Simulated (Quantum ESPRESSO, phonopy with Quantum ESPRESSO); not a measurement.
# NaI (Fm-3m): a volume series of phonon spectra, part 7 of 9

Wanted: mode Grüneisen parameters of NaI and a free-energy fit over volumes.

Measurements to reproduce:
- volume expansion coefficient 135 1e-6/K near room temperature (given in “Descriptors for thermal expansion in solids”, 2017, arXiv:1701.03966)

Quantum ESPRESSO 7.5; DFT PBE+D3(BJ), scalar-relativistic, plane waves, GBRV ultrasoft pseudopotentials.

So far. Step 14 (Lattice dynamics at this volume, V/V0 1.02): The time given is that of the 2 pw.x runs on displaced cells behind this step, not all of which are shown. Step 15 (Self-consistent run, V/V0 0.98): The run ends at a pressure of 0.40 GPa.

### 17. Born charges and dielectric tensor

In a polar crystal the Born charges and ε∞ give the long-range dipole term that a finite supercell misses.

The input, ph.in:

```
phonons
&inputph
   prefix = 'x'
   outdir = './tmp'
   fildyn = 'x.dyn'
   tr2_ph = 1.0d-18
   epsil = .true.
/
0.000000000 0.000000000 0.000000000
```

The input, scf.in:

```
&control
   calculation = 'scf'
   prefix = 'x'
   outdir = './tmp'
   pseudo_dir = './pseudo'
   tprnfor = .true.
   tstress = .true.
/
&system
   ibrav = 0
   nat = 2
   ntyp = 2
   ecutwfc = 45.0
   ecutrho = 270.0
   occupations = 'fixed'
   nbnd = 10
   vdw_corr = 'grimme-d3'
   dftd3_version = 4
   dftd3_threebody = .false.
/
&electrons
   conv_thr = 1.0d-12
   mixing_beta = 0.7
   electron_maxstep = 100
/
ATOMIC_SPECIES
 Na     22.9898  Na.upf
 I     126.9045  I.upf
CELL_PARAMETERS angstrom
     0.000000000    3.161192390    3.161192390
     3.161192390    0.000000000    3.161192390
     3.161192390    3.161192390    0.000000000
ATOMIC_POSITIONS crystal
 Na     0.000000000   0.000000000   0.000000000
 I      0.500000000   0.500000000   0.500000000
K_POINTS automatic
 6 6 6 0 0 0
```

Command:

```console
$ OMP_NUM_THREADS=1 mpirun -n 8 ph.x -nk 8 -in ph.in > ph.out
```

The log of the run:

```text
[banner, memory and clock lines left out]
Program PHONON v.7.5

     ./tmp/x.save/

     IMPORTANT: XC functional enforced from input :
     Exchange-correlation= PBE
                           (   1   4   3   4   0   0   0)
     Any further DFT definition will be discarded
     Please, verify this is what you really want

     G-vector sticks info

     Check: negative core charge=   -0.000002
     Reading collected, re-writing distributed wavefunctions in ./tmp/

     Number and degeneracy of irreps per q-point
       N         xq(1)         xq(2)         xq(3)   N irreps
[...]
freq (    1) =       0.098300 [THz] =       3.278931 [cm-1]
     freq (    2) =       0.098300 [THz] =       3.278931 [cm-1]
     freq (    3) =       0.098300 [THz] =       3.278931 [cm-1]
     freq (    4) =       4.035648 [THz] =     134.614728 [cm-1]
     freq (    5) =       4.035648 [THz] =     134.614728 [cm-1]
     freq (    6) =       4.035648 [THz] =     134.614728 [cm-1]
 **************************************************************************

     Mode symmetry, O_h (m-3m)  point group:

     freq (   1-   3) =          3.3  [cm-1]   --> T_1u G_15  G_4- I
     freq (   4-   6) =        134.6  [cm-1]   --> T_1u G_15  G_4- I
```

It took 46 s on 8 MPI ranks of Arm Neoverse V1, shared host; 6.1 min of CPU time.

ε∞:

```
3.53 0.00 0.00
0.00 3.53 0.00
0.00 0.00 3.53
```

The Born charges sum to zero within 0.010 e; the rest is removed before use. Acoustic frequencies in this log differ from zero by the error of the sum rule, which ph.x does not impose.

### 18. Forces on a displaced cell

One atom (for the harmonic constants) or a pair of atoms (for the cubic ones) is moved by a few hundredths of an ångström; the forces on all atoms give a column of force constants. The threshold is tight because the forces are small.

System of this step: NaI. Symmetry: Imm2, No. 44, orthorhombic system. Conventional cell: a = 8.941 Å, b = 12.645 Å, c = 8.941 Å, α = 90.00°, β = 90.00°, γ = 90.00°. Na has 6 I at 3.15 to 3.18 Å nearest. Nearest to Na lie 6 I at 3.16 Å. Na has 6 I at 3.16 Å nearest. I has 6 Na at 3.16 Å nearest. Farther neighbours and most contacts between anions are not listed.

The input, disp-00001.in:

```
&control
   calculation = 'scf'
   prefix = 'x'
   outdir = './tmp'
   pseudo_dir = './pseudo'
   tprnfor = .true.
   disk_io = 'none'
/
&system
   ibrav = 0
   nat = 16
   ntyp = 2
   ecutwfc = 45.0
   ecutrho = 270.0
   occupations = 'fixed'
   nbnd = 66
   vdw_corr = 'grimme-d3'
   dftd3_version = 4
   dftd3_threebody = .false.
/
&electrons
   conv_thr = 1.0d-11
   mixing_beta = 0.7
   electron_maxstep = 100
/
ATOMIC_SPECIES
 Na     22.9898  Na.upf
 I     126.9045  I.upf
CELL_PARAMETERS angstrom
     0.000000000    6.322384780    6.322384780
     6.322384780    0.000000000    6.322384780
     6.322384780    6.322384780    0.000000000
ATOMIC_POSITIONS crystal
 Na     0.002236836   0.000000000   0.000000000
 Na     0.500000000   0.000000000   0.000000000
 Na     0.000000000   0.500000000   0.000000000
 Na     0.500000000   0.500000000   0.000000000
 Na     0.000000000   0.000000000   0.500000000
 Na     0.500000000   0.000000000   0.500000000
 Na     0.000000000   0.500000000   0.500000000
 Na     0.500000000   0.500000000   0.500000000
 I      0.250000000   0.250000000   0.250000000
 I      0.750000000   0.250000000   0.250000000
 I      0.250000000   0.750000000   0.250000000
 I      0.750000000   0.750000000   0.250000000
 I      0.250000000   0.250000000   0.750000000
 I      0.750000000   0.250000000   0.750000000
 I      0.250000000   0.750000000   0.750000000
 I      0.750000000   0.750000000   0.750000000
K_POINTS automatic
 3 3 3 0 0 0
```

Command:

```console
$ OMP_NUM_THREADS=1 mpirun -n 4 pw.x -nk 4 -in disp-00001.in > disp-00001.out
```

The log of the run:

```text
[banner, memory and clock lines left out]
Program PWSCF v.7.5

     Message from routine setup:
     using ibrav=0 with symmetry is DISCOURAGED, use correct ibrav instead

     G-vector sticks info

     bravais-lattice index     =            0
     lattice parameter (alat)  =      16.8964  a.u.
     unit-cell volume          =    3410.9030 (a.u.)^3
     number of atoms/cell      =           16
     number of atomic types    =            2
     number of electrons       =       128.00
[...]
atom    1 type  1   force =     0.00000000   -0.00091208   -0.00091208
     atom    2 type  1   force =    -0.00000000    0.00015179    0.00015179
     atom    3 type  1   force =     0.00013311   -0.00000419    0.00001868
[...]
atom   15 type  2   force =     0.00000207   -0.00000712   -0.00000712
     atom   16 type  2   force =    -0.00000005   -0.00000472   -0.00000472

     Total force =     0.001552     Total SCF correction =     0.000002
     Message from routine punch:
     Nothing written, as per user request (disk_io='none')
[key lines of the parts left out:]
!    total energy              =   -1289.77668568 Ry
convergence has been achieved in  12 iterations
```

Elapsed: 2.5 min, on 4 MPI ranks.

### 19. Phonons, V/V0 0.98

This step: DFT PBE+D3(BJ), scalar-relativistic, plane waves, GBRV ultrasoft pseudopotentials (phonopy with Quantum ESPRESSO 4.10.0 / 7.5).

Elapsed: 2.5 min, on 8 threads.

No mode is imaginary beyond numerical noise along the path. The highest zone-centre mode (no LO–TO term) moved by +5.1 % for a volume change of -2.0 %.

The time given is that of the 2 pw.x runs on displaced cells behind this step, not all of which are shown.

### 20. Ground state at this cell, V/V0 1.04

A tight ground state at this cell gives the energy and pressure of this member.

This step: DFT PBE+D3(BJ), scalar-relativistic, plane waves, GBRV ultrasoft pseudopotentials (Quantum ESPRESSO 7.5).

System of this step: NaI. Symmetry: Fm-3m, No. 225, cubic system. The conventional cell has a = 6.449 Å, b = 6.449 Å, c = 6.449 Å, α = 90.00°, β = 90.00°, γ = 90.00°. Nearest to Na lie 6 I at 3.22 Å. Nearest to I lie 6 Na at 3.22 Å. Farther neighbours and most contacts between anions are not listed.

Edit scf.in of step 17 so:

```diff
@@ -29,5 +29,5 @@
 CELL_PARAMETERS angstrom
-     0.000000000    3.161192390    3.161192390
-     3.161192390    0.000000000    3.161192390
-     3.161192390    3.161192390    0.000000000
+     0.000000000    3.224432939    3.224432939
+     3.224432939    0.000000000    3.224432939
+     3.224432939    3.224432939    0.000000000
 ATOMIC_POSITIONS crystal
```

Command:

```console
$ OMP_NUM_THREADS=1 mpirun -n 8 pw.x -nk 8 -in scf.in > scf.out
```

The log of the run:

```text
[banner, memory and clock lines left out]
Program PWSCF v.7.5

     Message from routine setup:
     using ibrav=0 with symmetry is DISCOURAGED, use correct ibrav instead

     G-vector sticks info

     bravais-lattice index     =            0
     lattice parameter (alat)  =       8.6172  a.u.
     unit-cell volume          =     452.4667 (a.u.)^3
     number of atoms/cell      =            2
     number of atomic types    =            2
     number of electrons       =        16.00
[...]
atom    2 type  2   force =     0.00000000    0.00000000    0.00000000

     Total force =     0.000000     Total SCF correction =     0.000000

     Computing stress (Cartesian axis) and pressure

          total   stress  (Ry/bohr**3)                   (kbar)     P=       -6.78
  -0.00004611   0.00000000   0.00000000           -6.78        0.00        0.00
   0.00000000  -0.00004611   0.00000000            0.00       -6.78        0.00
   0.00000000   0.00000000  -0.00004611            0.00        0.00       -6.78

     XML data file, charge density, pseudopotentials, collected wavefunctions
[key lines of the parts left out:]
!    total energy              =    -161.22182485 Ry
convergence has been achieved in  11 iterations
```

Wall time 3.4 s (8 MPI ranks); 26 s of CPU time.

The run ends at a pressure of -0.68 GPa.

### 21. Ph1.040 field d3hess

The input, d3hess.in:

```
&input
   prefix = 'x'
   outdir = './tmp'
   step = 0.001
/
```

Command:

```console
$ d3hess.x -in d3hess.in > d3hess.out
```

The log of the run:

```text
[banner, memory and clock lines left out]
Program d3hess v.7.5

     ./tmp/x.save/

     IMPORTANT: XC functional enforced from input :
     Exchange-correlation= PBE
                           (   1   4   3   4   0   0   0)
     Any further DFT definition will be discarded
     Please, verify this is what you really want

     G-vector sticks info

     Check: negative core charge=   -0.000002

     Differentiation step:           0.001000000000
     DFT-D3 version:    4
     DFT-D3 threebody: F
     Using a general (and memory consuming) algorithm for any q

[...]
|H(unit cell)| =   1.2293378811028820E-007
[...]
|H(unit cell)| =   1.2293378811164027E-007
     Displacement step:    2   3  -1

 |G(force)| =   8.5342067606131305E-003  supercell gradient
 |G(force)| =   4.8280892275243144E-008  supercell gradient for atoms in the unit cell
 |G(force)| =   4.8280892275243144E-008  unit cell gradient
     Displacement step:    2   3   1

 |G(force)| =   8.5345290221050356E-003  supercell gradient
 |G(force)| =   1.0102468877320970E-007  supercell gradient for atoms in the unit cell
 |G(force)| =   1.0102468877320970E-007  unit cell gradient
 |H(unit cell)| =   1.2293378811092400E-007

     Writing Hessian on file: ./tmp/x.hess
```

The job ended after 1.5 s (1 thread).

### 22. Zone-centre response

In a polar crystal the Born charges and ε∞ give the long-range dipole term that a finite supercell misses.

ph.in is that of step 17.

scf.in is that of step 20.

Command:

```console
$ OMP_NUM_THREADS=1 mpirun -n 8 ph.x -nk 8 -in ph.in > ph.out
```

The log of the run:

```text
[banner, memory and clock lines left out]
Program PHONON v.7.5

     ./tmp/x.save/

     IMPORTANT: XC functional enforced from input :
     Exchange-correlation= PBE
                           (   1   4   3   4   0   0   0)
     Any further DFT definition will be discarded
     Please, verify this is what you really want

     G-vector sticks info

     Check: negative core charge=   -0.000002
     Reading collected, re-writing distributed wavefunctions in ./tmp/

     Number and degeneracy of irreps per q-point
       N         xq(1)         xq(2)         xq(3)   N irreps
[...]
freq (    1) =       0.112509 [THz] =       3.752903 [cm-1]
     freq (    2) =       0.112509 [THz] =       3.752903 [cm-1]
     freq (    3) =       0.112509 [THz] =       3.752903 [cm-1]
     freq (    4) =       3.475922 [THz] =     115.944285 [cm-1]
     freq (    5) =       3.475922 [THz] =     115.944285 [cm-1]
     freq (    6) =       3.475922 [THz] =     115.944285 [cm-1]
 **************************************************************************

     Mode symmetry, O_h (m-3m)  point group:

     freq (   1-   3) =          3.8  [cm-1]   --> T_1u G_15  G_4- I
     freq (   4-   6) =        115.9  [cm-1]   --> T_1u G_15  G_4- I
```

It took 48 s on 8 MPI ranks.

ε∞:

```
3.42 0.00 0.00
0.00 3.42 0.00
0.00 0.00 3.42
```

The Born charges sum to zero within 0.0086 e; the rest is removed before use. Acoustic frequencies in this log differ from zero by the error of the sum rule, which ph.x does not impose.

### 23. Forces on a displaced cell

One atom (for the harmonic constants) or a pair of atoms (for the cubic ones) is moved by a few hundredths of an ångström; the forces on all atoms give a column of force constants. The threshold is tight because the forces are small.

System of this step: NaI. The structure is orthorhombic, space group Imm2 (No. 44). Conventional cell: a = 9.120 Å, b = 12.898 Å, c = 9.120 Å, α = 90.00°, β = 90.00°, γ = 90.00°. Nearest to Na lie 6 I at 3.21 to 3.24 Å. Nearest to Na lie 6 I at 3.22 Å. Na has 6 I at 3.22 Å nearest. Nearest to I lie 6 Na at 3.22 Å. Farther neighbours and most contacts between anions are not listed.

Edit disp-00001.in of step 18 so:

```diff
@@ -29,7 +29,7 @@
 CELL_PARAMETERS angstrom
-     0.000000000    6.322384780    6.322384780
-     6.322384780    0.000000000    6.322384780
-     6.322384780    6.322384780    0.000000000
+     0.000000000    6.448865878    6.448865878
+     6.448865878    0.000000000    6.448865878
+     6.448865878    6.448865878    0.000000000
 ATOMIC_POSITIONS crystal
- Na     0.002236836   0.000000000   0.000000000
+ Na     0.002192965   0.000000000   0.000000000
  Na     0.500000000   0.000000000   0.000000000
```

Command:

```console
$ OMP_NUM_THREADS=1 mpirun -n 4 pw.x -nk 4 -in disp-00001.in > disp-00001.out
```

The log of the run:

```text
[banner, memory and clock lines left out]
Program PWSCF v.7.5

     Message from routine setup:
     using ibrav=0 with symmetry is DISCOURAGED, use correct ibrav instead

     G-vector sticks info

     bravais-lattice index     =            0
     lattice parameter (alat)  =      17.2344  a.u.
     unit-cell volume          =    3619.7338 (a.u.)^3
     number of atoms/cell      =           16
     number of atomic types    =            2
     number of electrons       =       128.00
[...]
atom    1 type  1   force =     0.00000000   -0.00072259   -0.00072259
     atom    2 type  1   force =    -0.00000000    0.00014588    0.00014588
     atom    3 type  1   force =     0.00012939   -0.00000361    0.00001648
[...]
atom   15 type  2   force =     0.00000142    0.00000279    0.00000279
     atom   16 type  2   force =     0.00000011   -0.00000552   -0.00000552

     Total force =     0.001224     Total SCF correction =     0.000001
     Message from routine punch:
     Nothing written, as per user request (disk_io='none')
[key lines of the parts left out:]
!    total energy              =   -1289.77457873 Ry
convergence has been achieved in  11 iterations
```

It took 2.4 min on 4 MPI ranks.

### 24. Lattice dynamics at this volume, V/V0 1.04

This step: DFT PBE+D3(BJ), scalar-relativistic, plane waves, GBRV ultrasoft pseudopotentials (phonopy with Quantum ESPRESSO 4.10.0 / 7.5).

The job ended after 2.5 min (8 threads; 20 min of CPU time).

Phonopy, LO-TO term from ph.x's tensors. The phonon branches at the labelled points (cm⁻¹):

| point | branch 1 | branch 2 | branch 3 | branch 4 | branch 5 | branch 6 |
| --- | --- | --- | --- | --- | --- | --- |
| Γ | 0 | 0 | 0 | 116 | 116 | 171 |
| halfway | 30 | 30 | 67 | 124 | 124 | 147 |
| X | 38 | 38 | 60 | 121 | 121 | 127 |
| halfway | 40 | 46 | 58 | 120 | 125 | 128 |
| U | 44 | 55 | 61 | 116 | 130 | 133 |
| jump to K | 44 | 55 | 61 | 116 | 130 | 133 |
| halfway | 34 | 47 | 64 | 107 | 128 | 163 |
| Γ | 0 | 0 | 0 | 116 | 116 | 171 |
| halfway | 37 | 37 | 55 | 115 | 115 | 172 |
| L | 52 | 52 | 78 | 114 | 114 | 172 |
| halfway | 50 | 52 | 70 | 114 | 122 | 154 |
| W | 50 | 50 | 61 | 121 | 129 | 129 |
| halfway | 42 | 51 | 57 | 121 | 124 | 129 |
| X | 38 | 38 | 60 | 121 | 121 | 127 |

The phonon branches as a text plot (rows in cm⁻¹):

```
    168 |****                    ********************
    161 |                       *                    *
    154 |    *                **                      *
    147 |     **            **                         *
    140 |       **         *                            *
    133 |         *      *******                         * **
    125 |    ************       ***                   ***********
    118 |****      ********        *********        ** **********
    111 |                  ***   ****       ***********
    104 |                     ***
     97 |
     90 |
     82 |
     75 |       **          **                 *******
     68 |     **  *        *  **             **       **
     61 |          ****** *     *                       ***** ***
     54 |    *           ******* **         *   **************
     47 |              *******  *          * ***      **** ** *
     39 |  **     *******     ** ****       *                ****
     32 |     ****              *        ***
     25 |    *                   ****
     18 | ***                      ***  ***
     11 | *                          *  *
      4 |*                            **
         Γ           X  U|K            Γ         L        W     X
```

No mode is imaginary beyond numerical noise along the path. The highest zone-centre mode (no LO–TO term) moved by -9.5 % for a volume change of +4.0 %.

The time given is that of the 2 pw.x runs on displaced cells behind this step, not all of which are shown.

### 25. Self-consistent run, V/V0 1.06

A tight ground state at this cell gives the energy and pressure of this member.

This step: DFT PBE+D3(BJ), scalar-relativistic, plane waves, GBRV ultrasoft pseudopotentials (Quantum ESPRESSO 7.5).

System of this step: NaI. It takes space group Fm-3m (No. 225, cubic). The conventional cell has a = 6.490 Å, b = 6.490 Å, c = 6.490 Å, α = 90.00°, β = 90.00°, γ = 90.00°. Nearest to Na lie 6 I at 3.24 Å. I has 6 Na at 3.24 Å nearest. Farther neighbours and most contacts between anions are not listed.

Edit scf.in of step 22 so:

```diff
@@ -29,5 +29,5 @@
 CELL_PARAMETERS angstrom
-     0.000000000    3.224432939    3.224432939
-     3.224432939    0.000000000    3.224432939
-     3.224432939    3.224432939    0.000000000
+     0.000000000    3.244971282    3.244971282
+     3.244971282    0.000000000    3.244971282
+     3.244971282    3.244971282    0.000000000
 ATOMIC_POSITIONS crystal
```

Command:

```console
$ OMP_NUM_THREADS=1 mpirun -n 8 pw.x -nk 8 -in scf.in > scf.out
```

The log of the run:

```text
[banner, memory and clock lines left out]
Program PWSCF v.7.5

     Message from routine setup:
     using ibrav=0 with symmetry is DISCOURAGED, use correct ibrav instead

     G-vector sticks info

     bravais-lattice index     =            0
     lattice parameter (alat)  =       8.6721  a.u.
     unit-cell volume          =     461.1680 (a.u.)^3
     number of atoms/cell      =            2
     number of atomic types    =            2
     number of electrons       =        16.00
[...]
atom    2 type  2   force =     0.00000000    0.00000000   -0.00000000

     Total force =     0.000000     Total SCF correction =     0.000000

     Computing stress (Cartesian axis) and pressure

          total   stress  (Ry/bohr**3)                   (kbar)     P=       -9.63
  -0.00006543  -0.00000000  -0.00000000           -9.63       -0.00       -0.00
  -0.00000000  -0.00006543  -0.00000000           -0.00       -9.63       -0.00
  -0.00000000  -0.00000000  -0.00006543           -0.00       -0.00       -9.63

     XML data file, charge density, pseudopotentials, collected wavefunctions
[key lines of the parts left out:]
!    total energy              =    -161.22134694 Ry
convergence has been achieved in  10 iterations
```

Run time: 3.2 s. Hardware: 8 MPI ranks.

The run ends at a pressure of -0.96 GPa.

### 26. Ph1.060 field d3hess

d3hess.in is that of step 21.

Command:

```console
$ d3hess.x -in d3hess.in > d3hess.out
```

The log of the run:

```text
[banner, memory and clock lines left out]
Program d3hess v.7.5

     ./tmp/x.save/

     IMPORTANT: XC functional enforced from input :
     Exchange-correlation= PBE
                           (   1   4   3   4   0   0   0)
     Any further DFT definition will be discarded
     Please, verify this is what you really want

     G-vector sticks info

     Check: negative core charge=   -0.000002

     Differentiation step:           0.001000000000
     DFT-D3 version:    4
     DFT-D3 threebody: F
     Using a general (and memory consuming) algorithm for any q

[...]
|H(unit cell)| =   1.3099297483799905E-007
[...]
|H(unit cell)| =   1.3099297483443243E-007
     Displacement step:    2   3  -1

 |G(force)| =   8.3684137179910606E-003  supercell gradient
 |G(force)| =   5.2577093231984055E-008  supercell gradient for atoms in the unit cell
 |G(force)| =   5.2577093231984055E-008  unit cell gradient
     Displacement step:    2   3   1

 |G(force)| =   8.3687244507685572E-003  supercell gradient
 |G(force)| =   1.0425363079861301E-007  supercell gradient for atoms in the unit cell
 |G(force)| =   1.0425363079861301E-007  unit cell gradient
 |H(unit cell)| =   1.3099297483248730E-007

     Writing Hessian on file: ./tmp/x.hess
```

Run time: 1.6 s. Hardware: 1 thread.

(Continued in part 8 of 9.)

[Logs are printed without paths, hosts, clocks, repeated set-up lines and the standing remarks that a program may print on its own settings, such as how far it seeks lower states.]

[Hosts, paths, dates, database ids (printed as entryN), source tags and the programs' standing remarks are cut or masked in the printed files.]

[A step with changed settings may run another functional than the one named; its input shows which.]

[Pressures of single members of a volume series are the stress at the run's cutoff; with an incomplete basis they can lie off −dE/dV of the same runs, and they are not shown converged.]
